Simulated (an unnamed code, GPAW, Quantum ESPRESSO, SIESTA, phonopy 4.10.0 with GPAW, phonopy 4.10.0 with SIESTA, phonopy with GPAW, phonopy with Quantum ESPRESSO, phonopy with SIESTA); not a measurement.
# Beryllium (P6_3/mmc): bases and programs for finite displacements, part 2 of 2

Aim: the phonons of Beryllium (P6_3/mmc) from the forces of several programs and bases.

Quantum ESPRESSO 7.5; DFT LDA, scalar-relativistic, plane waves, JTH PAW pseudopotentials (first level; the others are named where they enter).

So far, highest frequency (cm⁻¹): step 5 (force constants by phonopy, Quantum ESPRESSO LDA (own cell)) 716.

## Step 8: From forces to phonons, GPAW LDA (own cell)

Level of this step: DFT LDA, scalar-relativistic, plane waves, GPAW PAW setups (phonopy 4.10.0 with GPAW).

Contents of phonons.py:

```python
import numpy as np
import phonopy

ph = phonopy.load('phonopy_disp.yaml', produce_fc=False, is_nac=False)
f = np.load('forces.npy')
ph.forces = f - f.mean(axis=1, keepdims=True)
ph.produce_force_constants()
ph.symmetrize_force_constants()
ph.run_mesh([2, 2, 2], is_gamma_center=True)
for q, w, x in zip(ph.mesh.qpoints, ph.mesh.weights, ph.mesh.frequencies):
    print('q', np.round(q, 4), 'weight', w, 'THz', np.round(x, 3))
ph.run_mesh([15, 15, 15], is_gamma_center=True)
ph.run_thermal_properties(temperatures=[100, 300], cutoff_frequency=0.05)
for t, F, S, C in zip(*ph.thermal_properties.thermal_properties):
    print(f'T {t:.0f} K  F {F:.3f} kJ/mol  S {S:.3f} J/K/mol  Cv {C:.3f} J/K/mol')
```

The run is started by

```
$ python phonons.py
```

The log of the run:

```text
q [0. 0. 0.] weight 1 THz [-0.     0.     0.    14.322 14.322 21.189]
q [-0.5  0.   0. ] weight 3 THz [12.574 12.881 17.628 17.745 18.493 18.909]
q [ 0.   0.  -0.5] weight 1 THz [10.995 10.995 10.995 10.995 15.387 15.387]
q [-0.5  0.  -0.5] weight 3 THz [15.214 15.214 15.938 15.938 20.013 20.013]
T 100 K  F 18.560 kJ/mol  S 0.854 J/K/mol  Cv 3.046 J/K/mol
T 300 K  F 16.975 kJ/mol  S 17.309 J/K/mol  Cv 30.537 J/K/mol
```

Worked out from the results:

* highest optical zone-centre mode (no LO-TO term): 706.8 cm⁻¹
* lowest optical zone-centre mode: 477.7 cm⁻¹
* lowest mode on the q mesh (acoustic ones at the zone centre apart): 366.7 cm⁻¹

No LO-TO term; unit eigenvectors of the mass-weighted matrix. Modes at Γ:

```tsv
mode	frequency (cm⁻¹)
1	0.0
2	0.0
3	0.0
4	477.7
5	477.7
6	706.8
```

Frequencies (cm⁻¹) at each irreducible wavevector; negative means imaginary. Frequencies by wavevector:

```tsv
q (fractions)	star	mode 1	mode 2	mode 3	mode 4	mode 5	mode 6
0 0 0	1	0	0	0	477.7	477.7	706.8
-0.5 0 0	3	419.4	429.7	588	591.9	616.9	630.7
0 0 -0.5	1	366.7	366.7	366.7	366.7	513.3	513.3
-0.5 0 -0.5	3	507.5	507.5	531.6	531.6	667.6	667.6
```

Phonopy, no LO-TO term. The phonon branches at the labelled points (cm⁻¹):

```tsv
point	branch 1	branch 2	branch 3	branch 4	branch 5	branch 6
Γ	0	0	0	478	478	707
halfway	269	295	413	539	577	665
M	419	430	588	592	617	631
halfway	455	468	570	598	607	639
K	517	517	530	594	594	652
halfway	307	347	448	562	590	652
Γ	0	0	0	478	478	707
halfway	209	209	283	453	453	658
A	367	367	367	367	513	513
halfway	443	443	470	470	585	585
L	508	508	532	532	668	668
halfway	510	510	558	558	664	664
H	515	515	585	585	659	659
halfway	460	460	492	492	602	602
A	367	367	367	367	513	513
jump to L	508	508	532	532	668	668
halfway	446	478	565	568	633	660
M	419	430	588	592	617	631
jump to H	515	515	585	585	659	659
halfway	517	517	545	626	626	631
K	517	517	530	594	594	652
```

The phonon branches as a text plot (rows in cm⁻¹):

```
    692 |****              *****
    663 |    *      ***   *     *        *********       **  *  *
    633 |     ******   * *       *      *         *       *** **
    604 |    *************             *           *        ** **
    574 |     ** ***  *  **           *      ****   *     ****
    545 |  ***      * **  **      * **    ***    **  *   *    ***
    515 |  ** *     *** *  **      *    **********    ****   ****
    486 |**        ** *  *   ***  *    ***        **     **
    456 |    *    **   *        *     **           **     **
    427 |       ***    **        *   *              **     **
    398 |      *        ***       * **                *
    368 |   * *                  * *                  ***
    339 |    **          * *      *
    309 |    *            *
    280 |  *                     *
    250 |   *             ***   *
    221 |  **              *
    191 |  *                *
    162 | *                 *   *
    133 |                      *
    103 | *                    *
     74 |*                   *
     44 |*                   *
     15 |                     *
         Γ      M    K        Γ   A       L    H       A|L M|H  K
```

The highest mode goes from 716 cm⁻¹ in the first level to 707 cm⁻¹, in a cell 1.1 % larger, which alone would push it that way.

## Step 9: The two compared: Quantum ESPRESSO LDA JTH PAW 50 (own cell) and GPAW LDA 650 (own cell)

Modes are matched by rank at each shared wavevector, so modes of unlike symmetry can be paired where their order differs.

Worked out from the results:

| Item | Value |
| --- | --- |
| root-mean-square difference | 6.23 cm⁻¹ |
| largest difference | 8.94 cm⁻¹ |
| root-mean-square difference on the path | 6.4 cm⁻¹ |
| largest difference on the path | 9 cm⁻¹ |

The 12 of 21 modes that differ most. Frequencies side by side:

```tsv
q (reciprocal lattice)	mode	Quantum ESPRESSO LDA JTH PAW 50 (own cell) (cm⁻¹)	GPAW LDA 650 (own cell) (cm⁻¹)
0 0 0	6	715.7	706.8
-0.5 0 0	3	596.7	588
-0.5 0 0	4	599.8	591.9
-0.5 0 0	5	625.8	616.9
-0.5 0 0	6	638.6	630.7
0 0 -0.5	5	519.1	513.3
0 0 -0.5	6	519.1	513.3
-0.5 0 -0.5	1	513.8	507.5
-0.5 0 -0.5	2	513.8	507.5
-0.5 0 -0.5	3	537.3	531.6
-0.5 0 -0.5	5	675.9	667.6
-0.5 0 -0.5	6	675.9	667.6
```

Lines: Quantum ESPRESSO LDA JTH PAW 50 (own cell). Phonon branches along the path, in cm⁻¹:

```tsv
point	branch 1	branch 2	branch 3	branch 4	branch 5	branch 6
Γ	0	0	0	482	482	716
halfway	273	298	418	545	584	674
M	423	435	597	600	626	639
halfway	461	473	579	606	615	647
K	524	524	537	602	602	660
halfway	311	351	454	569	598	660
Γ	0	0	0	482	482	716
halfway	210	210	286	456	456	666
A	369	369	369	369	519	519
halfway	447	447	475	475	592	592
L	514	514	537	537	676	676
halfway	516	516	565	565	672	672
H	521	521	593	593	667	667
halfway	465	465	498	498	609	609
A	369	369	369	369	519	519
L	514	514	537	537	676	676
halfway	450	482	572	575	642	668
M	423	435	597	600	626	639
H	521	521	593	593	667	667
halfway	523	523	552	634	634	640
K	524	524	537	602	602	660
```

The same for GPAW LDA 650 (own cell):

```tsv
point	branch 1	branch 2	branch 3	branch 4	branch 5	branch 6
Γ	0	0	0	478	478	707
M	419	430	588	592	617	631
K	517	517	530	594	594	652
Γ	0	0	0	478	478	707
A	367	367	367	367	513	513
L	508	508	532	532	668	668
H	515	515	585	585	659	659
A	367	367	367	367	513	513
L	508	508	532	532	668	668
M	419	430	588	592	617	631
H	515	515	585	585	659	659
K	517	517	530	594	594	652
```

The first set of phonon branches as a text plot (rows in cm⁻¹):

```
    701 |****              *****
    671 |    *      ***   *     *        *********      ***  *  *
    641 |     ******   * *       *      *         *       *** **
    611 |    *************             *           *        ** **
    582 |     ** ***  *  **           *      ****   *     ** *
    552 |   **      * **  **      * **    ***    **  *  **    ***
    522 |  ** *     *** *  **      *    **********    ****   ****
    492 |**        ** *  *   **   *    ***        **     **
    462 |    *    **   *       **     **           **     **
    432 |       ***    **        *   *              **     **
    403 |      *        ***       * **                *
    373 |   * *                  * *                  **
    343 |    **          * *      *
    313 |    *            *
    283 |  *                    **
    253 |   *             ***
    224 |  **              *    *
    194 |  *                *
    164 | *                 *
    134 |                      *
    104 | *                    *
     75 |*                   *
     45 |*                   *
     15 |                     *
         Γ      M    K        Γ   A       L    H        L   H   K
```

Differences on the mesh leave out the acoustic modes at Γ and count each listed wavevector once.

The largest difference on the solved modes is 8.9 cm⁻¹, 1.2 % of the first level's highest frequency, between 716 and 707 cm⁻¹ as paired by rank.

## Step 10: The level's own cell, SIESTA LDA DZP

A level has its own equilibrium cell, which is sought here; levels that aren't relaxed below take the first one's cell. Strictly confined atomic orbitals (DZP) keep the basis small; forces then carry an error of the basis and a ripple from the real-space grid.

This step: DFT LDA, numerical atomic orbitals (DZP), PseudoDojo norm-conserving pseudopotentials converted to PSML (SIESTA 5.4.2).

Contents of relax.py:

```python
import os
import numpy as np
from ase.io import read, write
from ase.units import Rydberg
from ase.calculators.siesta import Siesta
from ase.calculators.siesta.parameters import Species
from ase.constraints import FixSymmetry
from ase.optimize import BFGS
from ase.filters import FrechetCellFilter

def calculator(label):
    return Siesta(label='siesta', directory=label, command='mpirun -n 4 siesta < PREFIX.fdf > PREFIX.out', xc='PW92', basis_set='DZP',
                  energy_shift=0.005 * Rydberg, mesh_cutoff=800 * Rydberg, spin='non-polarized', pseudo_path=os.path.abspath('pseudo'), symlink_pseudos=True,
                  species=[Species(symbol=e, basis_set='DZP', pseudopotential=e + '.psml') for e in ['Be']],
                  fdf_arguments={'kgrid.MonkhorstPack': ['22 0 0 0.0', '0 22 0 0.0', '0 0 12 0.0'], 'SCF.DM.Tolerance': 1e-6, 'MaxSCFIterations': 200, 'SCF.MustConverge': True,
                                 'ElectronicTemperature': '0.1 eV', 'SCF.Mixer.Weight': 0.2, 'SCF.Mixer.History': 8, 'Diag.ParallelOverK': True, 'PAO.Polarization.NonPerturbative': True,
                                 'Grid.CellSampling': ['0.5 0.5 0.0', '0.5 0.0 0.5', '0.0 0.5 0.5']})

atoms = read('POSCAR')
atoms.set_constraint(FixSymmetry(atoms, symprec=1e-3))
atoms.calc = calculator('relax')
opt = BFGS(FrechetCellFilter(atoms), trajectory='relax.traj')
if not opt.run(fmax=0.002, steps=80):
    raise RuntimeError('relaxation not converged')
print('cell', atoms.cell.cellpar().round(4), 'volume per atom', round(atoms.get_volume() / len(atoms), 4))
```

Contents of POSCAR:

```
Be
 1.0000000000000000
     2.2259569943813444    0.0000000000000000    0.0000000000000000
    -1.1129784971906722    1.9277353048658983    0.0000000000000000
     0.0000000000000000    0.0000000000000000    3.5176710999999998
 Be 
   2
Direct
  0.3333333333333334  0.6666666666666667  0.2500000000000000
  0.6666666666666667  0.3333333333333334  0.7500000000000000
```

The run is started by

```
$ python relax.py
```

The log of the run:

```text
[clock times left out]
Step          Energy          fmax
BFGS:    0     -752.069874        0.066079
BFGS:    1     -752.069936        0.056404
BFGS:    2     -752.070092        0.002446
BFGS:    3     -752.070092        0.000528
cell [  2.2273   2.2273   3.5293  90.      90.     120.    ] volume per atom 7.5813
```

Hardware: 4 MPI ranks of Intel Xeon at 2.70GHz, shared host.

Step by step:

```tsv
step	energy less that of the first step (eV)	volume (Å³)
1	0.0000	15.09
2	-0.0001	15.10
3	-0.0002	15.16
4	-0.0002	15.16
```

```tsv
conventional cell, symmetrised	before	after	change
a (Å)	2.226	2.227	+0.1 %
b (Å)	2.226	2.227	+0.1 %
c (Å)	3.518	3.529	+0.3 %
volume (Å³/atom)	7.55	7.58	+0.5 %
```

Final coordinates:

```
Be
1.0
     2.22727    0.00000    0.00000
    -1.11364    1.92887    0.00000
     0.00000    0.00000    3.52935
Be
2
Cartesian
  0.0000 1.2859 0.8823
  1.1136 0.6430 2.6470
```

Numbers from this step:

| Property | Result |
| --- | --- |
| volume per atom | 7.581 Å³ |

Its volume is 0.5 % above that of the first level.

## Step 11: Forces on displaced supercells, SIESTA LDA DZP (own cell)

Contents of forces.py:

```python
import os
import numpy as np
from ase.io import read, write
from ase.units import Rydberg
from ase.calculators.siesta import Siesta
from ase.calculators.siesta.parameters import Species
from glob import glob

def calculator(label):
    return Siesta(label='siesta', directory=label, command='mpirun -n 4 siesta < PREFIX.fdf > PREFIX.out', xc='PW92', basis_set='DZP',
                  energy_shift=0.005 * Rydberg, mesh_cutoff=800 * Rydberg, spin='non-polarized', pseudo_path=os.path.abspath('pseudo'), symlink_pseudos=True,
                  species=[Species(symbol=e, basis_set='DZP', pseudopotential=e + '.psml') for e in ['Be']],
                  fdf_arguments={'kgrid.MonkhorstPack': ['9 0 0 0.0', '0 9 0 0.0', '0 0 5 0.0'], 'SCF.DM.Tolerance': 1e-6, 'MaxSCFIterations': 200, 'SCF.MustConverge': True,
                                 'ElectronicTemperature': '0.1 eV', 'SCF.Mixer.Weight': 0.2, 'SCF.Mixer.History': 8, 'Diag.ParallelOverK': True, 'PAO.Polarization.NonPerturbative': True,
                                 'Grid.CellSampling': ['0.5 0.5 0.0', '0.5 0.0 0.5', '0.0 0.5 0.5']})

forces = []
for name in sorted(glob('POSCAR-*')):
    atoms = read(name, format='vasp')
    atoms.calc = calculator(name.replace('POSCAR', 'disp'))
    forces.append(atoms.get_forces())
    print(name, 'energy', round(atoms.get_potential_energy(), 6), 'eV  largest force', round(float(abs(forces[-1]).max()), 5), 'eV/A', flush=True)
np.save('forces.npy', np.array(forces))
```

Contents of POSCAR:

```
Be
 1.0000000000000000
     2.2272728927481129    0.0000000000000000    0.0000000000000000
    -1.1136364213740566    1.9288749207140756    0.0000000000000000
     0.0000000000000000    0.0000000000000000    3.5293477000000002
 Be 
   2
Direct
  0.3333333333333333  0.6666666666666665  0.2500000000000000
  0.6666666666666665  0.3333333333333333  0.7500000000000000
```

Contents of displace.py:

```python
import phonopy
from phonopy.interface.calculator import read_crystal_structure, write_supercells_with_displacements

cell, info = read_crystal_structure('POSCAR', interface_mode='vasp')
ph = phonopy.Phonopy(cell, supercell_matrix=[2, 2, 2], primitive_matrix='P')
ph.generate_displacements(distance=0.02)
write_supercells_with_displacements('vasp', ph.supercell, ph.supercells_with_displacements)
ph.save('phonopy_disp.yaml')
print(len(ph.supercells_with_displacements), 'displaced supercells of', len(ph.supercell), 'atoms')
```

The run is started by

```
$ python displace.py
$ python forces.py
```

The log of the run:

```text
POSCAR-001 energy -6016.493755 eV  largest force 0.18567 eV/A
```

Numbers from this step:

| Item | Value |
| --- | --- |
| net force left over, by displaced cell | 1.30e-4 eV/Å |

The largest force component is 0.19 eV/Å.

## Step 12: From forces to phonons, SIESTA LDA DZP (own cell)

phonons.py is that of step 8.

The run is started by

```
$ python phonons.py
```

The log of the run:

```text
q [0. 0. 0.] weight 1 THz [-0.    -0.     0.    15.228 15.228 23.178]
q [-0.5  0.   0. ] weight 3 THz [13.245 13.529 18.731 18.929 20.226 20.873]
q [ 0.   0.  -0.5] weight 1 THz [11.369 11.369 11.369 11.369 16.191 16.191]
q [-0.5  0.  -0.5] weight 3 THz [16.193 16.193 16.91  16.91  22.039 22.039]
T 100 K  F 19.927 kJ/mol  S 0.712 J/K/mol  Cv 2.501 J/K/mol
T 300 K  F 18.552 kJ/mol  S 15.382 J/K/mol  Cv 28.550 J/K/mol
```

Numbers from this step:

```
highest optical zone-centre mode (no LO-TO term)                   : 773.1 cm⁻¹
lowest optical zone-centre mode                                    : 507.9 cm⁻¹
lowest mode on the q mesh (acoustic ones at the zone centre apart) : 379.2 cm⁻¹
```

No LO-TO term; unit eigenvectors of the mass-weighted matrix. Modes at Γ:

```tsv
mode	frequency (cm⁻¹)
1	0.0
2	0.0
3	0.0
4	507.9
5	507.9
6	773.1
```

Frequencies (cm⁻¹) at each irreducible wavevector; negative means imaginary. Frequencies by wavevector:

```tsv
q (fractions)	star	mode 1	mode 2	mode 3	mode 4	mode 5	mode 6
0 0 0	1	0	0	0	507.9	507.9	773.1
-0.5 0 0	3	441.8	451.3	624.8	631.4	674.7	696.2
0 0 -0.5	1	379.2	379.2	379.2	379.2	540.1	540.1
-0.5 0 -0.5	3	540.1	540.1	564.1	564.1	735.1	735.1
```

The highest mode goes from 716 cm⁻¹ in the first level to 773 cm⁻¹, in a cell 0.5 % larger, far more than the cell should explain.

## Step 13: The two compared: Quantum ESPRESSO LDA JTH PAW 50 (own cell) and SIESTA LDA DZP (own cell)

Modes are paired by rank here, not by symmetry.

Worked out from the results:

```yaml
root_mean_square_difference: 33.72 cm⁻¹
largest_difference: 59.22 cm⁻¹
root_mean_square_difference_on_the_path: 34.5 cm⁻¹
largest_difference_on_the_path: 59.2 cm⁻¹
```

The 12 of 21 modes that differ most. Frequencies side by side:

```tsv
q (reciprocal lattice)	mode	Quantum ESPRESSO LDA JTH PAW 50 (own cell) (cm⁻¹)	SIESTA LDA DZP (own cell) (cm⁻¹)
0 0 0	4	481.8	507.9
0 0 0	6	715.7	773.1
-0.5 0 0	3	596.7	624.8
-0.5 0 0	4	599.8	631.4
-0.5 0 0	5	625.8	674.7
-0.5 0 0	6	638.6	696.2
-0.5 0 -0.5	1	513.8	540.1
-0.5 0 -0.5	2	513.8	540.1
-0.5 0 -0.5	3	537.3	564.1
-0.5 0 -0.5	4	537.3	564.1
-0.5 0 -0.5	5	675.9	735.1
-0.5 0 -0.5	6	675.9	735.1
```

Lines: Quantum ESPRESSO LDA JTH PAW 50 (own cell). The phonon branches at the labelled points (cm⁻¹):

```tsv
point	branch 1	branch 2	branch 3	branch 4	branch 5	branch 6
Γ	0	0	0	482	482	716
halfway	273	298	418	545	584	674
M	423	435	597	600	626	639
halfway	461	473	579	606	615	647
K	524	524	537	602	602	660
halfway	311	351	454	569	598	660
Γ	0	0	0	482	482	716
halfway	210	210	286	456	456	666
A	369	369	369	369	519	519
halfway	447	447	475	475	592	592
L	514	514	537	537	676	676
halfway	516	516	565	565	672	672
H	521	521	593	593	667	667
halfway	465	465	498	498	609	609
A	369	369	369	369	519	519
L	514	514	537	537	676	676
halfway	450	482	572	575	642	668
M	423	435	597	600	626	639
H	521	521	593	593	667	667
halfway	523	523	552	634	634	640
K	524	524	537	602	602	660
```

The same for SIESTA LDA DZP (own cell):

```tsv
point	branch 1	branch 2	branch 3	branch 4	branch 5	branch 6
Γ	0	0	0	508	508	773
M	442	451	625	631	675	696
K	545	545	573	644	644	709
Γ	0	0	0	508	508	773
A	379	379	379	379	540	540
L	540	540	564	564	735	735
H	544	544	640	640	718	718
A	379	379	379	379	540	540
L	540	540	564	564	735	735
M	442	451	625	631	675	696
H	544	544	640	640	718	718
K	545	545	573	644	644	709
```

The first set of phonon branches as a text plot (rows in cm⁻¹):

```
    757 |
    725 |**                  **
    693 |  **             ***  *                         *
    660 |    *     ****         *       ***********     **** * **
    628 |     *****    ***       *     *                  *** **
    596 |    * ********* *            *       **   **      ***  *
    564 |   ***    *  **  **      *  *      **  **   *   **  **
    532 |  ** *     *** * ***      **   **** **** *   ****   ****
    499 |***       ** *  *  **    *    ******    ***    **
    467 |    *     *   *      ***     **           **    **
    435 |       ***    **        *   **             **    ***
    403 |      *        ***       * **                *
    370 |   * *          *       * *                  **
    338 |    **            *      *
    306 |  * *            *
    274 |                 *     **
    242 |   *              **
    209 |  *               *    *
    177 |  *                *
    145 | *                    *
    113 | *                    *
     81 |**                  *
     48 |*                   *
     16 |                     *
         Γ      M    K        Γ   A       L    H        L   H   K
```

Differences on the mesh leave out the acoustic modes at Γ and count each listed wavevector once.

The largest difference on the solved modes is 59.2 cm⁻¹, 8.3 % of the first level's highest frequency, between 676 and 735 cm⁻¹ as paired by rank.

## Step 14: The ladder

Results are set side by side.

No LO-TO term in any row. Ladder, by row:

```tsv
level	volume (Å³/atom)	highest (cm⁻¹)	mean of the real modes (cm⁻¹)	deepest imaginary point, path included (cm⁻¹; 0: none)	zero-point energy (eV/cell)	supercell
Quantum ESPRESSO LDA JTH PAW 50 (own cell)	7.547	715.7	523.9	0	0.1949	2x2x2
GPAW LDA 650 (own cell)	7.633	706.8	517.7	0	0.1925	2x2x2
SIESTA LDA DZP (own cell)	7.581	773.1	555.7	0	0.2067	2x2x2
```

The highest mode spans 706.8 to 773.1 cm⁻¹ over the rows.

## Step 15: Summary of results

| Quantity | Value |
| --- | --- |
| space group after relaxation | P6_3/mmc |
| highest optical zone-centre mode (no LO-TO term) (first level) | 715.7 cm⁻¹ |
| lowest mode on the q mesh (acoustic ones at the zone centre apart) (first level) | 369.3 cm⁻¹ |
| highest frequency, Quantum ESPRESSO LDA JTH PAW 50 (own cell) | 715.7 cm⁻¹ |
| highest frequency, GPAW LDA 650 (own cell) | 706.8 cm⁻¹ |
| highest frequency, SIESTA LDA DZP (own cell) | 773.1 cm⁻¹ |

**Reading.** Each in its own relaxed cell, GPAW LDA 650 misses Quantum ESPRESSO LDA JTH PAW 50 by 0.87 %, and SIESTA LDA DZP, the farthest, misses it by 4.7 % of its highest frequency (root mean square). With Quantum ESPRESSO LDA, Beryllium is stable on the wavevectors solved, and its spectrum reaches 716 cm⁻¹. GPAW LDA 650 (own cell) and SIESTA LDA DZP (own cell) stand 5.6 % apart by the same measure. Where modes are paired by rank, a crossing of modes can hide larger changes than these shares show. These are harmonic frequencies at zero temperature: anharmonic shifts and linewidths and thermal expansion are left out. In a metal the frequencies hang on the k mesh and the smearing, most of all near Kohn anomalies. The unnamed code's run uses PAW files made for PBE under another functional. The q mesh stands for a supercell only 4.5 Å across, so branches between the solved wavevectors are rough. The electrons are smeared by 0.1 eV in the forces, which acts like an electron temperature; in a metal or semimetal, modes can move by several per cent with it and with the k mesh.

[Host names and launcher messages were left out of these logs when they were recorded.]

[Logs are printed without paths, hosts, clocks, repeated set-up lines and the standing remarks that a program may print on its own settings, such as how far it seeks lower states.]

[Hosts, paths, dates, database ids (printed as entryN), source tags and the programs' standing remarks are cut or masked in the printed files.]
